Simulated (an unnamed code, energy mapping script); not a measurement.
**Spin model of CrSBr monolayer from collinear orders**

Aim: the exchange couplings of CrSBr monolayer from the energies of a few collinear orders, and the ordering temperature that they give.

Calculated with the unnamed code; PBE with U = 3.15 eV on Cr d, ortho-atomic projectors; plane waves, U on orthogonalised atomic orbitals unless named otherwise, collinear spin, no spin–orbit coupling.

## 1. The starting structure

The cell holds 6 atoms: 2 Cr, 2 S and 2 Br. Cell: a = 3.540 Å, b = 4.755 Å, c = 20.608 Å, α = 90.0°, β = 90.0°, γ = 90.0°. It derives from CrSBr. one layer cut from the bulk crystal, unrelaxed, 15 A of vacuum. Vacuum lies along c.

The cell comes from a database of computed structures, and need not be the one that the compound takes in experiment.

The U corrects the self-interaction that lets semilocal functionals spread d and f electrons too far. Its value here is typed, not computed.

## 2. Seed run in the crystal's own cell

A corrected shell can settle in several orbital fillings. One parallel run, with an occupation width a fifth wider than the orders use, therefore is to supply the occupation matrices. All orders start from them.

Input file input.yaml:

```yaml
crystal:
  lattice:
    - [3.540456, 0.0, 0.0]
    - [0.0, 4.755472, 0.0]
    - [0.0, 0.0, 20.607928]
  atoms:
    - { symbol: Cr, position: [0.5, 0.0, 0.45061], spin: 3.0 }
    - { symbol: S, position: [0.5, 0.5, 0.471284] }
    - { symbol: S, position: [0.0, 0.0, 0.528716] }
    - { symbol: Br, position: [0.0, 0.0, 0.363938] }
    - { symbol: Cr, position: [0.0, 0.5, 0.54939], spin: 3.0 }
    - { symbol: Br, position: [0.5, 0.5, 0.636062] }
magnetization:
  spin_polarized: true
kpoints:
  mp_grid: { grid: [8, 6, 1] }
hamiltonian:
  xc: pbe
  hubbard:
    sites: [{ species: Cr, l: d, u_eff: 3.15 }]
    projectors: ortho-atomic
scf:
  occupations: { method: fermi_dirac, width: 0.06 }
output:
  eigenvalues: true
```

On the command line:

```sh
$ dft run input.yaml --threads 4 --pin off --max-ram 8192MiB --backend cpu --events-out ev --progress --plain --runs-dir out
```

Numbers of over 12 decimals in the logs are rounded to 6 here.

What it wrote:

```text
Engine: dft, aarch64-unknown-linux-gnu
Pseudopotentials: kind: paw
Pseudopotential: Cr, paw, valence charge 14, recommended cutoff 420 eV (normal), Cr.paw
Pseudopotential: S, paw, valence charge 6, recommended cutoff 420 eV (normal), S.paw
Pseudopotential: Br, paw, valence charge 7, recommended cutoff 420 eV (normal), Br.paw
Functional definition: PBE
  parameter kappa = 0.804
  parameter beta = 0.066725
  exchange = pbe_x(kappa = kappa, mu = beta*pi^2/3)
  correlation = pbe_c(beta = beta)
Crystal: 6 atoms, lattice volume = 346.966 Å³
Basis set: ecut = 420 eV, 6737 PW (Γ)
Bands: 36, of which v1, the nominal top of the filled ones, is band 27 counted from 1 (26 counted from 0)
Symmetry: 8 space group operations
Space group: Pmmn (ITA 59), of the structure as read, at distance tolerance 7.0e-5 Å
Magnetic group: BNS 59.405 (UNI 503), of the structure as read, at distance tolerance 7.0e-5 Å
k-points: 20 of 48
Non-local potential: Cr, projectors of the file, l = 0: 3, l = 1: 2, l = 2: 3, l = 3: 1
Non-local potential: S, projectors of the file, l = 0: 2, l = 1: 2, l = 2: 2
Non-local potential: Br, projectors of the file, l = 0: 2, l = 1: 2, l = 2: 2
PAW form: soft (Blöchl's): semilocal exchange-correlation on the pseudo side does not see the compensation charge
PAW one-centre angular grid: Cr, 590 points (default); XC on 64 Gauss nodes
PAW one-centre angular grid: S, 110 points (default); XC on 64 Gauss nodes
PAW one-centre angular grid: Br, 110 points (default); XC on 64 Gauss nodes
Initial density: superposition of atomic densities (neutral atoms: chi_scale 0, normalization atom)
Starting moments: Σ|m| = 6 μB on 2 of 6 sites
Initial wavefunctions: pseudopotential atomic-orbital guess
Functional: x = pbe(κ = 0.804, μ = 0.219515), c = pbe(β = 0.066725)
SCF iter   1: F=—  HF=-14128.927751 eV  |F-HF|=—  |Δ(HF+E_count)|=         —  Δρ=4.56e-2 (↑4.56e-2 ↓2.64e-2)  dr2=2.00e1  dr2_m=8.22e-1  M=6.000 μB ∫|m|=6.579 μB  β_m=0.30  ethr=3.10e-3  ⟨swp⟩=10.4  Hψ=8177  notcnv=0
preconditioner: auto → Resta (q_TF=auto, 2.001 Å⁻¹)  ε∞=2.6  [insulator: Δε(μ)=0.170 eV  Ē_g=9.603 eV  σ=0.060 eV  W_gap=0.60  n_scr=44 (ndim 8)  ℏωp=12.3 eV  f_vac=0.597  D(μ)=0.49/eV (n_scr^D=2)  ε∞_Penn≈2.6  vacuum switching on, ρ_ref=6.7e-3 e/Å³]
spin=Collinear: Resta preconditioning applied to the charge; magnetization (m = ρ↑ − ρ↓) channel mixes plain (no charge-response kernel on spin).
SCF iter   2: F=—  HF=-14126.100303 eV  |F-HF|=—  |Δ(HF+E_count)|=    2.83e0  Δρ=1.46e-2 (↑1.46e-2 ↓1.21e-2)  dr2=6.86e-1  dr2_m=3.50e-1  M=6.001 μB ∫|m|=7.497 μB  β_m=1.00  ethr=3.10e-3  ⟨swp⟩=3.5  Hψ=3828  notcnv=0  defer=40
[...]
SCF iter  14: F=—  HF=-14126.899392 eV  |F-HF|=—  |Δ(HF+E_count)|=   4.96e-8  Δρ=7.60e-6 (↑7.60e-6 ↓5.69e-6)  dr2=1.90e-7  dr2_m=9.24e-8  M=6.000 μB ∫|m|=7.407 μB  β_m=0.83  ethr=7.46e-9  ⟨swp⟩=2.0  Hψ=2178  notcnv=0  defer=51
iter 15 met the thresholds in force, and the SCF goes on: an eigenvalue changes by 0.61 meV, over its tolerance of 0.50 meV (output.eigenvalues, Limitations)
SCF iter  15: F=-14126.899392 eV  HF=-14126.899392 eV  |F-HF|=4.05e-9  |Δ(HF+E_count)|=   2.39e-7  Δρ=2.15e-6 (↑2.15e-6 ↓8.35e-7)  dr2=1.79e-8  dr2_m=5.61e-9  M=6.000 μB ∫|m|=7.407 μB  β_m=0.92  ethr=1.85e-10  ⟨swp⟩=10.2  Hψ=5320  notcnv=0
SCF iter  16: F=-14126.899392 eV  HF=-14126.899392 eV  |F-HF|=6.66e-10  |Δ(HF+E_count)|=   1.40e-8  Δρ=6.24e-7 (↑6.24e-7 ↓3.15e-7)  dr2=1.45e-9  dr2_m=4.39e-10  M=6.000 μB ∫|m|=7.407 μB  ethr=3.31e-11  ⟨swp⟩=1.0  Hψ=3811  notcnv=0
SCF 1 converged in 16 iterations: F = -14126.899392 eV  dr2 = 1.45e-9
[...]
SCF converged after 16 iterations
an eigenvalue changed by more than its tolerance at an iteration that met the thresholds in force, so the SCF went on 1 time: the last check found none over its tolerance
Magnetization: 6.0000 μB (30.0000 up, 24.0000 down)
Absolute magnetization: 7.4032 μB (∫|ρ↑−ρ↓|, with the PAW one-centre terms)
Spin contamination: 0.2832 ħ² per cell (⟨S²⟩ above its minimum at these occupations)
Per-site moments (μB) at R_I (Å): [(2.914183, 0.986947), (-0.206292, 0.986947), (-0.206292, 0.986947), (-0.056693, 1.037334), (2.914183, 0.986947), (-0.056693, 1.037334)]
Free energy (F): -14126.899392 eV
Harris-Foulkes:  -14126.899392 eV  (|F-HF|=6.66e-10)
Internal energy: -14126.899190 eV  (E = F + TS)
E sigma→0 (E₀):  -14126.899291 eV
Entropy (-TS):   -0.000202 eV (-0.034 meV/atom)
Fermi energy:    -1.426298 eV
--- Per-component energies (eV) ---
  E_band       = -1067.266568
  E_kinetic    = 1162.419114
  E_local      = -32511.359316  (includes V_loc(G=0)·N_el)
  E_nonlocal   = 361.039771
  E_hartree    = 15589.631020
  E_xc         = -1000.095346
  E_vxc        = -734.843168  (∫ρ·V_xc dr)
  E_hubbard    = 3.479088  (on-site DFT+U / exact-exchange correction)
  E_vhub       = -7.785033  (the Hubbard potential's part of the band-sum identity)
  E_paw        = -8088.039349  (= ΣΔE_a)
  E_vpaw       = -515.999011  (= ΣTr[D̂ρ^β])
  E_aug_tail   = 0.000751  (compensation charges beyond the density's cutoff)
  E_ewald      = 10356.025078
  E_smearing   = -0.000202  (= −TS)
  E_closure    = -0.000000  (closes the sum)
  Σ components = -14126.899392   (vs F -14126.899392, Δ=0.00e0)
--- Band table (eV; the first three rows and the last of 40) ---
  k-point 0 ↑: bands = [... 23 lower, -3.7088, -3.2876, -3.0757, -2.5989, -1.9646, -1.9247, -1.7719, -1.0129, ... 5 higher]
  k-point 1 ↑: bands = [... 23 lower, -3.7260, -3.2433, -3.1271, -2.6366, -2.5053, -2.0667, -1.9519, -0.5959, ... 5 higher]
  k-point 2 ↑: bands = [... 23 lower, -3.7558, -2.9190, -2.8051, -2.7869, -2.7499, -2.1604, -2.0766, 0.1968, ... 5 higher]
  k-point 19 ↓: bands = [... 23 lower, -2.9544, 1.5803, 1.5803, 2.0442, 2.0442, 2.2017, 2.2017, 2.7171, ... 5 higher]
Occupation matrices written to <dir>
```

Elapsed: 13 s, on 4 threads of Arm Neoverse V2, shared host; peak memory 1 GiB.

This step gave:

```yaml
final_state: ferromagnetic
electrons_in_the_corrected_shells: 4.680, 4.680 e
largest_moment: 2.914 μB
```

## 3. Order 1: parallel, cell A of 12 atoms

Each cell gets its own parallel run on the same mesh, so that most of the mesh error cancels in the differences.

Input file input.yaml:

```yaml
crystal:
  lattice:
    - [3.540456, 4.755472, 0.0]
    - [0.0, 9.510944, 0.0]
    - [0.0, 0.0, 20.607928]
  atoms:
    - { symbol: Cr, position: [0.5, 0.75, 0.45061], spin: 3.0 }
    - { symbol: Cr, position: [0.5, 0.25, 0.45061], spin: 3.0 }
    - { symbol: S, position: [0.5, 0.0, 0.471284] }
    - { symbol: S, position: [0.5, 0.5, 0.471284] }
    - { symbol: S, position: [0.0, 0.0, 0.528716] }
    - { symbol: S, position: [0.0, 0.5, 0.528716] }
    - { symbol: Br, position: [0.0, 0.0, 0.363938] }
    - { symbol: Br, position: [0.0, 0.5, 0.363938] }
    - { symbol: Cr, position: [0.0, 0.25, 0.54939], spin: 3.0 }
    - { symbol: Cr, position: [0.0, 0.75, 0.54939], spin: 3.0 }
    - { symbol: Br, position: [0.5, 0.0, 0.636062] }
    - { symbol: Br, position: [0.5, 0.5, 0.636062] }
magnetization:
  spin_polarized: true
kpoints:
  mp_grid: { grid: [10, 5, 1] }
hamiltonian:
  xc: pbe
  hubbard:
    sites:
      - { species: Cr, l: d, u_eff: 3.15 }
      - { site: 0, l: d, u_eff: 3.15, starting_ns: [{ spin: up, occupation_matrix: cr1_major }, { spin: down, occupation_matrix: cr1_minor }] }
      - { site: 1, l: d, u_eff: 3.15, starting_ns: [{ spin: up, occupation_matrix: cr1_major }, { spin: down, occupation_matrix: cr1_minor }] }
      - { site: 8, l: d, u_eff: 3.15, starting_ns: [{ spin: up, occupation_matrix: cr5_major }, { spin: down, occupation_matrix: cr5_minor }] }
      - { site: 9, l: d, u_eff: 3.15, starting_ns: [{ spin: up, occupation_matrix: cr5_major }, { spin: down, occupation_matrix: cr5_minor }] }
    projectors: ortho-atomic
    occupation_matrices:
      cr1_major:
        matrix:
          - [0.861, 0.0, 0.0, -0.215, 0.0]
          - [0.0, 0.528, 0.0, 0.0, 0.0]
          - [0.0, 0.0, 0.98, 0.0, 0.0]
          - [-0.215, 0.0, 0.0, 0.62, 0.0]
          - [0.0, 0.0, 0.0, 0.0, 0.987]
      cr1_minor:
        matrix:
          - [0.107, 0.0, 0.0, 0.079, 0.0]
          - [0.0, 0.262, 0.0, 0.0, 0.0]
          - [0.0, 0.0, 0.063, 0.0, 0.0]
          - [0.079, 0.0, 0.0, 0.208, 0.0]
          - [0.0, 0.0, 0.0, 0.0, 0.064]
      cr5_major:
        matrix:
          - [0.861, 0.0, 0.0, -0.215, 0.0]
          - [0.0, 0.528, 0.0, 0.0, 0.0]
          - [0.0, 0.0, 0.98, 0.0, 0.0]
          - [-0.215, 0.0, 0.0, 0.62, 0.0]
          - [0.0, 0.0, 0.0, 0.0, 0.987]
      cr5_minor:
        matrix:
          - [0.107, 0.0, 0.0, 0.079, 0.0]
          - [0.0, 0.262, 0.0, 0.0, 0.0]
          - [0.0, 0.0, 0.063, 0.0, 0.0]
          - [0.079, 0.0, 0.0, 0.208, 0.0]
          - [0.0, 0.0, 0.0, 0.0, 0.064]
scf:
  occupations: { method: fermi_dirac, width: 0.05 }
output:
  eigenvalues: true
```

What it wrote:

```text
[...]
Crystal: 12 atoms, lattice volume = 693.932 Å³
Basis set: ecut = 420 eV, 13557 PW (Γ)
Bands: 72, of which v1, the nominal top of the filled ones, is band 54 counted from 1 (53 counted from 0)
Symmetry: 16 space group operations
[...]
k-points: 18 of 50
[...]
Starting moments: Σ|m| = 12 μB on 4 of 12 sites
[...]
SCF iter   1: F=—  HF=-28260.950444 eV  |F-HF|=—  |Δ(HF+E_count)|=         —  Δρ=4.98e-2 (↑4.98e-2 ↓2.65e-2)  dr2=4.50e1  dr2_m=2.03e0  M=12.000 μB ∫|m|=12.698 μB  β_m=0.30  ethr=3.10e-3  ⟨swp⟩=11.9  Hψ=13750  notcnv=0
[...]
SCF iter  14: F=-28253.808059 eV  HF=-28253.808059 eV  |F-HF|=3.72e-8  |Δ(HF+E_count)|=   6.33e-7  Δρ=2.53e-6 (↑1.52e-6 ↓2.53e-6)  dr2=8.28e-8  dr2_m=1.21e-8  M=12.000 μB ∫|m|=14.831 μB  ethr=9.26e-11  ⟨swp⟩=13.2  Hψ=12906  notcnv=0
SCF 1 converged in 14 iterations: F = -28253.808059 eV  dr2 = 8.28e-8
[...]
SCF converged after 14 iterations
Magnetization: 12.0000 μB (60.0000 up, 48.0000 down)
Absolute magnetization: 14.8236 μB (∫|ρ↑−ρ↓|, with the PAW one-centre terms)
[...]
Per-site moments (μB) at R_I (Å): [(2.916578, 0.986947), (2.916578, 0.986947), (-0.208081, 0.986947), (-0.208081, 0.986947), (-0.208081, 0.986947), (-0.208081, 0.986947), (-0.057091, 1.037334), (-0.057091, 1.037334), (2.916578, 0.986947), (2.916578, 0.986947), (-0.057091, 1.037334), (-0.057091, 1.037334)]
Free energy (F): -28253.808059 eV
[...]
Internal energy: -28253.807993 eV  (E = F + TS)
E sigma→0 (E₀):  -28253.808026 eV
Entropy (-TS):   -0.000066 eV (-0.006 meV/atom)
Fermi energy:    -1.425860 eV
[...]
--- Specified on-site occupations, and those of the state reported ---
  electrons in the specified blocks: 18.7200 specified, 18.7253 found
  site 1 (l=d) ↑: largest change of an orbital's occupation 0.0030; electrons 3.9760 specified, 3.9785 found; spectral distance 0.0031
[...]
site 8 (l=d) ↓: largest change of an orbital's occupation 0.0009; electrons 0.7040 specified, 0.7029 found; spectral distance 0.0009
[...]
--- Band table (eV; the first three rows and the last of 36) ---
  k-point 0 ↑: bands = [... 50 lower, -3.4201, -3.4201, -3.2875, -3.0738, -2.6267, -2.6267, -2.5999, -1.9626, ... 14 higher]
  k-point 1 ↑: bands = [... 50 lower, -3.2701, -3.2178, -3.0775, -3.0218, -2.6418, -2.6308, -2.4935, -2.2134, ... 14 higher]
  k-point 2 ↑: bands = [... 50 lower, -3.2403, -3.1932, -2.7299, -2.6492, -2.6008, -2.5851, -2.5536, -2.4721, ... 14 higher]
  k-point 17 ↓: bands = [... 50 lower, 1.2323, 1.2323, 1.3085, 1.3085, 1.7517, 1.7517, 2.1026, 2.1026, ... 14 higher]
Occupation matrices written to <dir>
```

Run time: 44 s. Hardware: 4 threads; peak memory 2.6 GiB.

Spin moment in the sphere by atom:

| atom | spin moment in the sphere (μB) |
| --- | --- |
| Cr1 | 2.92 |
| Cr2 | 2.92 |
| S3 | -0.21 |
| S4 | -0.21 |
| S5 | -0.21 |
| S6 | -0.21 |
| Br7 | -0.06 |
| Br8 | -0.06 |
| Cr9 | 2.92 |
| Cr10 | 2.92 |
| Br11 | -0.06 |
| Br12 | -0.06 |

The run ends ferromagnetic.

## 4. Run 2 (compensated +−+−; cell A, 12 atoms)

This order reverses 2 of the 2 neighbours at 3.54 Å, 2 of the 4 neighbours at 3.60 Å and 2 of the 2 neighbours at 4.75 Å, counted for an average magnetic atom.

input.yaml, as its differences from that of step 3:

```diff
@@ -7,3 +7,3 @@
     - { symbol: Cr, position: [0.5, 0.75, 0.45061], spin: 3.0 }
-    - { symbol: Cr, position: [0.5, 0.25, 0.45061], spin: 3.0 }
+    - { symbol: Cr, position: [0.5, 0.25, 0.45061], spin: -3.0 }
     - { symbol: S, position: [0.5, 0.0, 0.471284] }
@@ -15,3 +15,3 @@
     - { symbol: Cr, position: [0.0, 0.25, 0.54939], spin: 3.0 }
-    - { symbol: Cr, position: [0.0, 0.75, 0.54939], spin: 3.0 }
+    - { symbol: Cr, position: [0.0, 0.75, 0.54939], spin: -3.0 }
     - { symbol: Br, position: [0.5, 0.0, 0.636062] }
@@ -28,5 +28,5 @@
       - { site: 0, l: d, u_eff: 3.15, starting_ns: [{ spin: up, occupation_matrix: cr1_major }, { spin: down, occupation_matrix: cr1_minor }] }
-      - { site: 1, l: d, u_eff: 3.15, starting_ns: [{ spin: up, occupation_matrix: cr1_major }, { spin: down, occupation_matrix: cr1_minor }] }
+      - { site: 1, l: d, u_eff: 3.15, starting_ns: [{ spin: up, occupation_matrix: cr1_minor }, { spin: down, occupation_matrix: cr1_major }] }
       - { site: 8, l: d, u_eff: 3.15, starting_ns: [{ spin: up, occupation_matrix: cr5_major }, { spin: down, occupation_matrix: cr5_minor }] }
-      - { site: 9, l: d, u_eff: 3.15, starting_ns: [{ spin: up, occupation_matrix: cr5_major }, { spin: down, occupation_matrix: cr5_minor }] }
+      - { site: 9, l: d, u_eff: 3.15, starting_ns: [{ spin: up, occupation_matrix: cr5_minor }, { spin: down, occupation_matrix: cr5_major }] }
     projectors: ortho-atomic
```

What it wrote:

```text
[...]
Crystal: 12 atoms, lattice volume = 693.932 Å³
Basis set: ecut = 420 eV, 13557 PW (Γ)
Bands: 72, of which v1, the nominal top of the filled ones, is band 54 counted from 1 (53 counted from 0)
Symmetry: 4 space group operations
[...]
k-points: 26 of 50
[...]
Starting moments: Σ|m| = 12 μB on 4 of 12 sites
Starting magnetic order: antiferromagnet; a translation exchanges its spin sublattices: spin-degenerate at every k-point
[...]
SCF iter   1: F=—  HF=-28260.839169 eV  |F-HF|=—  |Δ(HF+E_count)|=         —  Δρ=4.09e-2 (↑4.09e-2 ↓4.09e-2)  dr2=4.66e1  dr2_m=2.25e0  M=0.000 μB ∫|m|=12.240 μB  β_m=0.30  ethr=3.10e-3  ⟨swp⟩=7.8  Hψ=9209  notcnv=0  defer=70
[...]
SCF iter  19: F=-28253.530773 eV  HF=-28253.530773 eV  |F-HF|=8.15e-10  |Δ(HF+E_count)|=   3.91e-9  Δρ=4.31e-7 (↑4.31e-7 ↓4.31e-7)  dr2=2.54e-9  dr2_m=6.24e-10  M=0.000 μB ∫|m|=14.133 μB  ethr=5.87e-11  ⟨swp⟩=1.4  Hψ=4513  notcnv=0
SCF 1 converged in 19 iterations: F = -28253.530773 eV  dr2 = 2.54e-9
[...]
SCF converged after 19 iterations
[...]
Magnetization: 0.0000 μB (54.0000 up, 54.0000 down)
Absolute magnetization: 14.1209 μB (∫|ρ↑−ρ↓|, with the PAW one-centre terms)
[...]
Per-site moments (μB) at R_I (Å): [(2.859456, 0.986947), (-2.859456, 0.986947), (-1.1914041297327274e-16, 0.986947), (-1.9710172484636928e-17, 0.986947), (4.374204917137757e-17, 0.986947), (-1.2095522016047028e-16, 0.986947), (-7.335083096305822e-17, 1.037334), (2.0185045503899222e-16, 1.037334), (2.859456, 0.986947), (-2.859456, 0.986947), (-2.258136221771153e-16, 1.037334), (1.9683676785917453e-16, 1.037334)]
Free energy (F): -28253.530773 eV
[...]
Internal energy: -28253.530773 eV  (E = F + TS)
E sigma→0 (E₀):  -28253.530773 eV
Entropy (-TS):   -0.000000 eV (-0.000 meV/atom)
Fermi energy:    -1.191980 eV
[...]
--- Specified on-site occupations, and those of the state reported ---
  electrons in the specified blocks: 18.7200 specified, 18.6921 found
[...]
--- Band table (eV; the first three rows and the last of 52) ---
  k-point 0 ↑: bands = [... 50 lower, -2.6252, -2.4542, -1.9226, -1.8822, -0.2923, -0.1770, 0.4498, 0.4702, ... 14 higher]
  k-point 1 ↑: bands = [... 50 lower, -2.6163, -2.3235, -2.2575, -2.1454, -0.1486, 0.0018, 0.2524, 0.3091, ... 14 higher]
  k-point 2 ↑: bands = [... 50 lower, -2.6683, -2.5909, -2.2934, -2.1921, -0.0782, -0.0097, 0.0148, 0.1910, ... 14 higher]
  k-point 25 ↓: bands = [... 50 lower, -2.5793, -2.5047, -2.3763, -2.1871, -0.3408, -0.0662, 0.0156, 0.4217, ... 14 higher]
Occupation matrices written to <dir>
```

The job ended after 47 s (4 threads; peak memory 3 GiB; 3.1 min of CPU time).

Spin moment in the sphere by atom:

| atom | spin moment in the sphere (μB) |
| --- | --- |
| Cr1 | 2.86 |
| Cr2 | -2.86 |
| S3 | 0.00 |
| S4 | 0.00 |
| S5 | 0.00 |
| S6 | 0.00 |
| Br7 | 0.00 |
| Br8 | 0.00 |
| Cr9 | 2.86 |
| Cr10 | -2.86 |
| Br11 | 0.00 |
| Br12 | 0.00 |

The run ends antiferromagnetic, 69.31 meV a magnetic atom above the parallel order of its cell.

## 5. Uncompensated +++− start in cell A (12 atoms)

This order reverses 1 of the 2 neighbours at 3.54 Å, 2 of the 4 neighbours at 3.60 Å and 1 of the 2 neighbours at 4.75 Å, counted for an average magnetic atom.

input.yaml, as its differences from that of step 4:

```diff
@@ -7,3 +7,3 @@
     - { symbol: Cr, position: [0.5, 0.75, 0.45061], spin: 3.0 }
-    - { symbol: Cr, position: [0.5, 0.25, 0.45061], spin: -3.0 }
+    - { symbol: Cr, position: [0.5, 0.25, 0.45061], spin: 3.0 }
     - { symbol: S, position: [0.5, 0.0, 0.471284] }
@@ -28,3 +28,3 @@
       - { site: 0, l: d, u_eff: 3.15, starting_ns: [{ spin: up, occupation_matrix: cr1_major }, { spin: down, occupation_matrix: cr1_minor }] }
-      - { site: 1, l: d, u_eff: 3.15, starting_ns: [{ spin: up, occupation_matrix: cr1_minor }, { spin: down, occupation_matrix: cr1_major }] }
+      - { site: 1, l: d, u_eff: 3.15, starting_ns: [{ spin: up, occupation_matrix: cr1_major }, { spin: down, occupation_matrix: cr1_minor }] }
       - { site: 8, l: d, u_eff: 3.15, starting_ns: [{ spin: up, occupation_matrix: cr5_major }, { spin: down, occupation_matrix: cr5_minor }] }
```

What it wrote:

```text
[...]
Crystal: 12 atoms, lattice volume = 693.932 Å³
Basis set: ecut = 420 eV, 13557 PW (Γ)
Bands: 72, of which v1, the nominal top of the filled ones, is band 54 counted from 1 (53 counted from 0)
Symmetry: 4 space group operations
[...]
k-points: 18 of 50
[...]
Starting moments: Σ|m| = 12 μB on 4 of 12 sites
[...]
k-point 1 ↑: bands = [... 50 lower, -3.0613, -2.8724, -2.6339, -2.5223, -2.3035, -2.1215, -2.0853, -0.6044, ... 14 higher]
  k-point 2 ↑: bands = [... 50 lower, -2.8919, -2.6634, -2.6463, -2.5729, -2.4960, -2.2978, -2.1191, -0.2812, ... 14 higher]
  k-point 17 ↓: bands = [... 50 lower, -2.3289, -0.3974, 0.3661, 1.1462, 1.2358, 1.4414, 1.5230, 1.6862, ... 14 higher]
Occupation matrices written to <dir>
[key lines of the parts left out:]
SCF converged after 15 iterations
Magnetization: 6.0000 μB (57.0000 up, 51.0000 down)
Free energy (F): -28253.611921 eV
Fermi energy:    -1.404899 eV
```

Wall time 77 s (4 threads); peak memory 2.3 GiB.

The run ends ferrimagnetic, 49.03 meV a magnetic atom above the parallel order of its cell.

(Continued in part 2 of 2.)

[Logs and program files are shortened in this print: banners, set-up blocks, solver, clock and traceback lines can be left out without a mark of their own.]

[Logs are printed without paths, hosts, clocks, repeated set-up lines and the standing remarks that a program may print on its own settings, such as how far it seeks lower states.]

[Hosts, paths, dates, database ids (printed as entryN), source tags and the programs' standing remarks are cut or masked in the printed files.]

[Where a cell is said to come from a database of computed structures, the database is the Materials Project.]
